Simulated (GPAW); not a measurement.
Consider Al2CdS4 (I-4).

```xyz
7
Lattice="-2.7820 2.7820 5.1600 2.7820 -2.7820 5.1600 2.7820 2.7820 -5.1600" Properties=species:S:1:pos:R:3 pbc="T T T"
Cd    0.0000    0.0000    5.1600
S     1.4466   -1.3910    3.8184
S     1.3910    1.4466    6.5016
S     1.3354    4.1730   -1.3416
S     1.3910    1.3354    1.3416
Al    0.0000    0.0000    0.0000
Al    0.0000    2.7820    2.5800
```

Absorber: atom 2, with 1 Al at 2.35 Å, 1 Al at 2.36 Å and 1 Cd at 2.41 Å (distorted pyramidal, site symmetry 1). Method: GPAW, LDA, full core hole (charged cell), 7-atom cell with 5.6 Å between holes, 4×4×4 k points, dipole transitions, Gaussian full width 0.9 eV up to 4 eV, rising linearly to 3.5 eV at 25 eV.

Question: Predict the near-edge structure at the S K edge.

Main maxima up to 24 eV above the zero (height): 1.9 eV (2.10), 4.8 eV (1.33) and 13.8 eV (0.96). A K edge sees empty p states on the absorber. The total-energy difference plus the lowest empty eigenvalue puts the zero at 2474.03 eV. One term is added: -16.82 eV, since the hole is spin-paired here and a spin-polarised one costs that much less in the free atom (computed apart). The photon energy is then 2457.21 eV. The functional and the charged cell's background leave an error in such absolute values: in the free atom LDA prices this hole 9.1 eV below PBE (computed apart), and PBE is itself good to a few eV.

The S K spectrum (energy from the lowest empty level; intensity scaled to a mean of 1 over the first 20 eV; polarised curves are means over the symmetry-equivalent atoms):

| E (eV) | isotropic | ε ⊥ c | ε ∥ c |
| --- | --- | --- | --- |
| -2.0 | 0.00 | 0.00 | 0.00 |
| -1.5 | 0.00 | 0.00 | 0.00 |
| -1.0 | 0.00 | 0.00 | 0.00 |
| -0.5 | 0.00 | 0.00 | 0.00 |
| 0.0 | 0.02 | 0.02 | 0.01 |
| 0.5 | 0.16 | 0.18 | 0.11 |
| 1.0 | 0.73 | 0.83 | 0.52 |
| 1.5 | 1.75 | 1.88 | 1.47 |
| 2.0 | 2.07 | 2.12 | 1.96 |
| 2.5 | 1.61 | 1.60 | 1.64 |
| 3.0 | 1.42 | 1.39 | 1.47 |
| 3.5 | 1.43 | 1.49 | 1.31 |
| 4.0 | 1.22 | 1.24 | 1.18 |
| 4.5 | 1.27 | 1.25 | 1.31 |
| 5.0 | 1.32 | 1.34 | 1.27 |
| 5.5 | 1.17 | 1.18 | 1.15 |
| 6.0 | 1.06 | 1.10 | 0.99 |
| 6.5 | 1.07 | 1.14 | 0.93 |
| 7.0 | 1.08 | 1.12 | 1.00 |
| 7.5 | 1.00 | 0.96 | 1.06 |
| 8.0 | 0.87 | 0.79 | 1.04 |
| 8.5 | 0.80 | 0.70 | 0.99 |
| 9.0 | 0.79 | 0.71 | 0.96 |
| 9.5 | 0.78 | 0.73 | 0.89 |
| 10.0 | 0.76 | 0.74 | 0.80 |
| 10.5 | 0.75 | 0.77 | 0.73 |
| 11.0 | 0.78 | 0.81 | 0.70 |
| 11.5 | 0.82 | 0.87 | 0.71 |
| 12.0 | 0.88 | 0.93 | 0.77 |
| 12.5 | 0.92 | 0.97 | 0.84 |
| 13.0 | 0.95 | 0.97 | 0.90 |
| 13.5 | 0.96 | 0.97 | 0.93 |
| 14.0 | 0.96 | 0.97 | 0.94 |
| 14.5 | 0.95 | 0.97 | 0.93 |
| 15.0 | 0.95 | 0.96 | 0.93 |
| 15.5 | 0.95 | 0.95 | 0.95 |
| 16.0 | 0.96 | 0.95 | 0.97 |
| 16.5 | 0.96 | 0.94 | 0.99 |
| 17.0 | 0.94 | 0.93 | 0.98 |
| 17.5 | 0.92 | 0.91 | 0.95 |
| 18.0 | 0.90 | 0.89 | 0.92 |
| 18.5 | 0.88 | 0.87 | 0.88 |
| 19.0 | 0.85 | 0.86 | 0.84 |
| 19.5 | 0.83 | 0.84 | 0.81 |
| 20.0 | 0.81 | 0.82 | 0.78 |
| 20.5 | 0.79 | 0.81 | 0.77 |
| 21.0 | 0.79 | 0.80 | 0.76 |
| 21.5 | 0.78 | 0.80 | 0.76 |
| 22.0 | 0.79 | 0.80 | 0.76 |
| 22.5 | 0.79 | 0.80 | 0.76 |
| 23.0 | 0.79 | 0.81 | 0.77 |
| 23.5 | 0.80 | 0.81 | 0.77 |
| 24.0 | 0.80 | 0.81 | 0.78 |
| 24.5 | 0.81 | 0.81 | 0.80 |
| 25.0 | 0.81 | 0.81 | 0.82 |
| 25.5 | 0.82 | 0.81 | 0.85 |
| 26.0 | 0.84 | 0.82 | 0.88 |
| 26.5 | 0.85 | 0.83 | 0.91 |
| 27.0 | 0.87 | 0.84 | 0.94 |
| 27.5 | 0.88 | 0.85 | 0.96 |
| 28.0 | 0.89 | 0.85 | 0.97 |
| 28.5 | 0.89 | 0.85 | 0.97 |
| 29.0 | 0.88 | 0.85 | 0.96 |
| 29.5 | 0.87 | 0.84 | 0.93 |
| 30.0 | 0.86 | 0.83 | 0.90 |
| 30.5 | 0.84 | 0.82 | 0.87 |
| 31.0 | 0.83 | 0.82 | 0.84 |
| 31.5 | 0.82 | 0.83 | 0.81 |

The holes are only 5.6 Å apart, so the shape is probably not converged with cell size; no larger cell was run here. The mesh is coarse (0.32 Å⁻¹ between points), so small maxima may be mesh ripples. The structure is a published determination, not relaxed.

Measured cost of the runs behind these results (GPAW, LDA, Al2CdS4, 7 atoms, k-mesh 4×4×4, cutoff 430 eV), all on 4 MPI ranks of Intel Xeon Platinum 8488C (Sapphire Rapids), shared host:

| run | spectrum's k-mesh | empty bands | core hole | wall time |
| --- | --- | --- | --- | --- |
| SCF | – | – | – | 17 s |
| core-level spectrum | 4×4×4 | 98 | FCH | 53 s |

[Banner, clock and machine lines of the logs are left out without a mark of their own.]

[Logs are printed without paths, hosts, clocks, repeated set-up lines and the standing remarks that a program may print on its own settings, such as how far it seeks lower states.]

[Hosts, paths, dates, database ids (printed as entryN), source tags and the programs' standing remarks are cut or masked in the printed files.]

[Lists of maxima count a maximum above −3 eV only where it reaches 4 % of the highest in the window and stands out from its surroundings by 2 % of it (1.5 % where it reaches 55 %); shoulders and weaker maxima are passed over, and of the rest the first, up to two pre-edge ones and the few strongest are named.]
